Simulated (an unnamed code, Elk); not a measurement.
**CdBrCl (model structure): second-harmonic generation and kin**

How strongly does CdBrCl (model structure) double the frequency of light? The cell was made here by substitution or stacking, whether or not such a phase is known. The cell is first relaxed with the unnamed code.

Main program and level: Elk 11.2.3 (patched build); DFT, PBE, all-electron APW+lo, Dirac cores, scalar-relativistic bands, independent-particle optical response without local fields.

**1. Set-up**

The cell holds 3 atoms: 1 Cd, 1 Br and 1 Cl. Cell: a = 4.307 Å, b = 4.304 Å, c = 29.704 Å, α = 90.0°, β = 90.0°, γ = 89.9°. The Cl of the upper face replaced by Br in a single layer of CdCl2. Vacuum lies along c. The height across the vacuum is the one that the program set for its solve, not the one typed.

**2. Relaxation**

The structure was built or cut out here, so it is relaxed before any spectrum is computed.

This step: DFT, PBE, plane-wave PAW, default files, scalar-relativistic, relaxation (unnamed code).

Contents of input.yaml:

```yaml
crystal:
  lattice:
    - [4.30688265, 0.0, 0.0]
    - [0.00685821, 4.30353311, 0.0]
    - [0.0, 0.0, 18.82076046]
  atoms:
    - { symbol: Cd, position: [0.00858746, 0.49800599, 0.5001266] }
    - { symbol: Br, position: [0.50758646, 0.51474692, 0.57842594] }
    - { symbol: Cl, position: [0.0, 0.0, 0.42157406] }
  periodic: [true, true, false]
kpoints:
  mp_grid: { grid: [5, 5, 1] }
scf:
  occupations: { method: fermi_dirac, width: 0.05 }
hamiltonian:
  xc: pbe
output:
  forces: true
  stress: true
relax:
  f_tol: 0.02
  max_steps: 50
  cell: {}
```

Launch:

```
$ dft run input.yaml --threads 4 --pin off --max-ram 8192MiB --backend cpu --events-out ev --progress --plain --runs-dir out
```

Numbers of over 12 decimals in the logs are rounded to 6 here.

Log:

```text
[...]
F+E_penalty+E_count = -12120.00766633 eV   max|allowed force component| = 3.186e-3 eV/Å   (the final SCF, on the basis selected at the relaxed cell)
  cell:  # Å, volume = 511.5493 Å³
    - [4.209143, -0.000595429, 0]
    - [0.0061076, 4.091445, 0]
    - [0, 0, 29.704143]
  atoms:
    - { symbol: Cd, position: [0.00546726, 0.504506, 0.315312] }
    - { symbol: Br, position: [0.505430, 0.503823, 0.369125] }
    - { symbol: Cl, position: [0.00527701, 0.00442374, 0.266054] }
[key lines of the parts left out:]
SCF converged after 7 iterations
Free energy (F): -12120.007666 eV
Fermi energy:    -5.725579 eV
P = ½ c Tr σ = -0.0126 N/m
```

Wall time 19 s (4 threads of Arm Neoverse V2, shared host); peak memory 0.75 GiB.

With the open boundary the program solves in a cell lengthened to 29.7 Å along the normal; volumes below are of that cell.

Relaxation path:

```
step  energy less that of the first step (eV)  largest force component (eV/Å)  volume (Å³)
   1                                   0.0000                          0.7517       550.56
   2                                  -0.0469                          0.2614       542.72
   3                                  -0.0565                          0.0448       537.80
   4                                  -0.0662                          0.0956       523.67
   5                                  -0.0694                          0.0532       513.35
   6                                  -0.0698                          0.0032       511.55
  7*                                  -0.0687                          0.0032       511.55
```

Relaxation steps marked * repeat the geometry before them on a plane-wave basis chosen anew for their cell, so energy and pressure can jump there.

```
cell as run  before  after  change
      a (Å)   4.307  4.209  -2.3 %
      b (Å)   4.304  4.091  -4.9 %
      γ (°)   89.91  89.92  +0.0 %
```

The atoms that moved most (Å, along periodic axes as changes of fractional coordinates times the final cell, across vacuum about the mean position):

```
atom      dx      dy      dz  length
 Br2  -0.009  -0.045   0.078   0.090
 Cd1  -0.013   0.027  -0.047   0.055
 Cl3   0.022   0.018  -0.031   0.043
```

The relaxed structure:

```cif
data_structure
_symmetry_space_group_name_H-M 'P 1'
_symmetry_Int_Tables_number 1
_cell_length_a 4.2091
_cell_length_b 4.0915
_cell_length_c 29.7041
_cell_angle_alpha 90.000
_cell_angle_beta 90.000
_cell_angle_gamma 89.923
_cell_volume 511.55
loop_
_atom_site_label
_atom_site_type_symbol
_atom_site_fract_x
_atom_site_fract_y
_atom_site_fract_z
_atom_site_occupancy
Cd1 Cd 0.00547 0.50451 0.31531 1
Br2 Br 0.50543 0.50382 0.36913 1
Cl3 Cl 0.00528 0.00442 0.26605 1
```

The relaxation ends with a largest force component of 0.0032 eV/Å.

**3. Ground state**

First the ground state: is it a metal or has it a gap?

This step: DFT, PBE, all-electron APW+lo, Dirac cores, scalar-relativistic bands, ground state (Elk 11.2.3 (patched build)).

The cell differs from the one that the last finished run ended in (c 29.704 → 18.821 Å).

Contents of elk.in:

```
tasks
  0
  120

xctype
  20

nempty
  30

lorbcnd
  .true.

rgkmax
  7.0

swidth
  0.0018375

maxscl
  100

epsengy
  1e-05

sppath
  './'

avec
  7.954126686819 -0.001125196792 0.000000000000
  0.011541700538 7.731711362094 0.000000000000
  0.000000000000 0.000000000000 35.566082726586

atoms
  3
  'Cd.in'
  1
  0.005467260200 0.504506351900 0.496405494500   0.000 0.000 0.000
  'Br.in'
  1
  0.505429653300 0.503822820700 0.581337048900   0.000 0.000 0.000
  'Cl.in'
  1
  0.005277006500 0.004423737400 0.418662951100   0.000 0.000 0.000

ngridk
  13 14 1
```

Launch:

```
$ OMP_NUM_THREADS=4 elk
```

Log:

```text
┌─────────────────────────┐
│ Elk code version 11.2.3 │
└─────────────────────────┘

All units are atomic (Hartree, Bohr, etc.)

┌─────────────────────────────────────────────────┐
│ Ground-state run starting from atomic densities │
└─────────────────────────────────────────────────┘

Lattice vectors :
   7.954126687     -0.1125196792E-02   0.000000000
  0.1154170054E-01   7.731711362       0.000000000
   0.000000000       0.000000000       35.56608273

Reciprocal lattice vectors :
  0.7899275719     -0.1179183632E-02   0.000000000
[...]
atom 1                    :    33.47148417     (  0.2308126484E-04)
  species : 3 (Cl)
   atom 1                    :    15.51078336     (  0.2116022622E-04)
 total in muffin-tins        :    95.42496854
 total calculated charge     :    99.99931109
 total charge                :    100.0000000
 error                       :   0.6889051803E-03

┌──────────────────────────────┐
│ Self-consistent loop stopped │
└──────────────────────────────┘

Warning : core states of species 1 leak from the muffin-tin :   0.3254422024E-03

Warning : the occupied levels lie far from the species files' linearisation energy :   0.4829752109

Wrote STATE.OUT
[key lines of the parts left out:]
total energy                :     -8664.2634963246
```

This step gave:

* total energy: -8664 Ha
* Fermi energy: -4.143 eV
* DOS at the Fermi level: 2.06e-9 states/eV/cell
* gap on the k-mesh: 2.993 eV
* direct gap on the mesh: 3.073 eV

There is a gap, 2.99 eV on this mesh (points off the mesh can give less).

**4. Independent particles**

With the density converged, the vertical transitions are summed over the zone.

This step: DFT, PBE, all-electron APW+lo, Dirac cores, scalar-relativistic bands, independent-particle optical response without local fields (Elk 11.2.3 (patched build)).

Changes to elk.in since step 3:

```diff
@@ -1,4 +1,7 @@
 tasks
-  0
-  120
+  121
+
+optcomp
+  1 1
+  3 3
 
@@ -17,9 +20,7 @@
 swidth
-  0.0018375
+  0.0036749
 
-maxscl
-  100
-
-epsengy
-  1e-05
+wplot
+  400 100 0
+  0.0 0.55124
```

Launch:

```
$ OMP_NUM_THREADS=4 elk
```

Log:

```text
┌─────────────────────────────────┐
│ Elk code version 11.2.3 started │
└─────────────────────────────────┘

Info(readinput): the functional depends on the density's gradient
 muffin-tin radial points multiplied by    2.00000
 (not where nrmtscf is given)

┌────────────────────┐
│ Current task : 121 │
└────────────────────┘
Info(checkmt): changed muffin-tin radius of species 1 (Cd) from   2.6000 to   2.5455
Info(checkmt): changed muffin-tin radius of species 2 (Br) from   2.4000 to   2.3984
Info(checkmt): changed muffin-tin radius of species 3 (Cl) from   2.2000 to   2.1553

Info(findsymcrys): atomic basis shift (lattice) :
  0.9945327398      0.4954936481      0.5035945055
See GEOMETRY.OUT for new atomic positions

Info(dielectric):
 dielectric tensor written to EPSILON_ij.OUT
 optical conductivity written to SIGMA_ij.OUT
 for components
  i = 1, j = 1
  i = 3, j = 3

┌──────────────────┐
│ Elk code stopped │
└──────────────────┘
```

Read-outs, printed or worked out from the files:

```
static polarisability along x : 1.234 Å
strongest absorbance peak     : 10.16 eV
peak absorbance               : 9.768 %
```

The absorbance of the free sheet, E ∥ x has structure finer than the step of the table below, so its rows give means over 0.25 eV, whole bins alone (the curve runs from 0 to 15.0 eV). Peaks (eV: height): 4.800: 6.17, 7.575: 9.74, 8.363: 8.42, 9.338: 8.12, 10.162: 9.77, 11.588: 7.18.

Values under the direct gap are tails of Lorentzian lines. Absorbance of the free sheet, E ∥ x against photon energy; means over each step:

```
photon energy (eV)  absorbance of the free sheet, E ∥ x (%)
              0.25                                   2.8e-4
              0.50                                  0.00108
              0.75                                  0.00247
              1.00                                  0.00454
              1.25                                  0.00748
              1.50                                   0.0115
              1.75                                   0.0171
              2.00                                   0.0250
              2.25                                   0.0364
              2.50                                   0.0541
              2.75                                   0.0846
              3.00                                    0.148
              3.25                                    0.365
              3.50                                     1.40
              3.75                                     2.26
              4.00                                     2.55
              4.25                                     3.21
              4.50                                     4.38
              4.75                                     5.74
              5.00                                     5.24
              5.25                                     3.47
              5.50                                     3.47
              5.75                                     3.50
              6.00                                     3.91
              6.25                                     3.60
              6.50                                     3.07
              6.75                                     3.49
              7.00                                     4.87
              7.25                                     7.11
              7.50                                     9.45
              7.75                                     9.08
              8.00                                     7.00
              8.25                                     7.65
              8.50                                     7.56
              8.75                                     5.85
              9.00                                     6.70
              9.25                                     7.96
              9.50                                     6.76
              9.75                                     6.51
             10.00                                     8.83
             10.25                                     9.44
             10.50                                     8.75
             10.75                                     8.17
             11.00                                     7.20
             11.25                                     5.93
             11.50                                     6.57
             11.75                                     6.91
             12.00                                     6.59
             12.25                                     5.56
             12.50                                     4.84
             12.75                                     5.12
             13.00                                     4.99
             13.25                                     5.12
             13.50                                     5.02
             13.75                                     4.31
             14.00                                     4.43
             14.25                                     4.31
             14.50                                     4.17
             14.75                                     4.27
```

**5. Second-harmonic generation**

χ(2) couples two photons to one and vanishes in a crystal with a centre of inversion.

This step: DFT, PBE, all-electron APW+lo, Dirac cores, scalar-relativistic bands, independent-particle second-harmonic generation (Elk 11.2.3 (patched build)).

Changes to elk.in since step 4:

```diff
@@ -1,7 +1,8 @@
 tasks
-  121
+  125
 
 optcomp
-  1 1
-  3 3
+  1 1 1
+  1 1 2
+  1 1 3
 
@@ -20,7 +21,7 @@
 swidth
-  0.0036749
+  0.0018375
 
 wplot
-  400 100 0
-  0.0 0.55124
+  240 100 0
+  0.0 0.2205
```

Launch:

```
$ OMP_NUM_THREADS=4 elk
```

Log:

```text
┌─────────────────────────────────┐
│ Elk code version 11.2.3 started │
└─────────────────────────────────┘

Info(readinput): the functional depends on the density's gradient
 muffin-tin radial points multiplied by    2.00000
 (not where nrmtscf is given)

Info(elk): several copies of Elk may be running in this path
(this could be intentional, or result from a previous crash,
 or arise from an incorrect MPI compilation)

┌────────────────────┐
│ Current task : 125 │
└────────────────────┘
Info(checkmt): changed muffin-tin radius of species 1 (Cd) from   2.6000 to   2.5455
[...]
0.9945327398      0.4954936481      0.5035945055
See GEOMETRY.OUT for new atomic positions

Info(nonlinopt):
 Following the convention in Phys. Rev. B 48, 11705 (1993) and
 Phys. Rev. B 53, 10751 (1996), the second-order response
 functions χ_II(-2ω;ω,ω), η_II(-2ω;ω,ω) and i/2ω σ_II(-2ω;ω,ω)
 were written to the files CHI_II_2WWW_abc.OUT,
 ETA_II_2WWW_abc.OUT and SIGMA_II_2WWW_abc.OUT, respectively

 The total second-order response function χ(-2ω;ω,ω) was
 written to the file CHI_2WWW_abc.OUT

 This was done for Cartesian components :
  a = 1, b = 1, c = 1
  a = 1, b = 1, c = 2
  a = 1, b = 1, c = 3

┌──────────────────┐
│ Elk code stopped │
└──────────────────┘
```

Read-outs, printed or worked out from the files:

| Quantity | Value |
| --- | --- |
| largest chi(2) component at low energy | 10.62 nm pm/V |
| largest chi(2) at a resonance | 103.0 nm pm/V |

|χ(2)(−2ω;ω,ω)| against pump photon energy; values in nm pm/V:

```
pump photon energy (eV)      xxx      xxy   xxz
                    0.2  0.00416   0.0120  10.7
                    0.4  0.00432   0.0124  11.1
                    0.6  0.00461   0.0132  11.7
                    0.8  0.00506   0.0143  12.7
                    1.0  0.00574   0.0161  14.2
                    1.2  0.00676   0.0187  16.5
                    1.4  0.00833   0.0232  20.3
                    1.6   0.0111   0.0289  27.8
                    1.8   0.0170   0.0319  38.6
                    2.0   0.0266   0.0651  45.9
                    2.2   0.0457   0.0996  77.4
                    2.4   0.0509    0.178   103
                    2.6   0.0576    0.102  63.1
                    2.8   0.0459    0.104  59.3
                    3.0   0.0219    0.121  55.5
                    3.2   0.0572    0.180  64.3
                    3.4   0.0285    0.103  36.3
                    3.6   0.0579   0.0681  54.1
                    3.8   0.0833   0.0722  95.3
                    4.0   0.0394    0.281  51.6
                    4.2    0.219    0.129  27.0
                    4.4    0.215    0.147  46.7
                    4.6    0.313    0.196  81.2
                    4.8    0.145    0.299  32.1
                    5.0    0.174  0.00377  30.6
                    5.2   0.0134   0.0935  24.9
                    5.4  0.00787    0.175  35.4
                    5.6   0.0473   0.0554  20.4
                    5.8   0.0166   0.0362  27.8
```

**6. Results**

- static polarisability along x: 1.23 Å
- strongest absorbance peak: 10.2 eV
- peak absorbance: 9.77 %
- largest chi(2) component at low energy (second-harmonic generation, xxz): 10.6 nm pm/V

**Reading.** The largest component at low energy is 10.6 nm pm/V; the highest resonance of the components run reaches 103 nm pm/V on the program's fine grid, a height that hangs on mesh and broadening. Excitons and phonon-assisted transitions are missing, and so are local fields; PBE gaps are as a rule too small, which pulls the onset down and the polarisability up. The sum runs over mesh points, so small or evenly spaced maxima can still be ripples of the mesh. In the base run the cell is 18.8 Å high, and the in-plane polarisability is (ε − 1) times that height over 4π; a run in another cell uses its own height. These are independent-particle sums without local fields or excitons, and a gap that is too small makes χ(2) too large. The scripts print values over the cell's volume; the tables give them times the cell height, 1.88 nm. Besides steps told in other documents, this task had 3 steps that ran out of time; those not told in a step above aren't shown.

[Machine, clock and banner lines and Python warnings are left out of the logs.]

[Logs are printed without paths, hosts, clocks, repeated set-up lines and the standing remarks that a program may print on its own settings, such as how far it seeks lower states.]

[Hosts, paths, dates, database ids (printed as entryN), source tags and the programs' standing remarks are cut or masked in the printed files.]
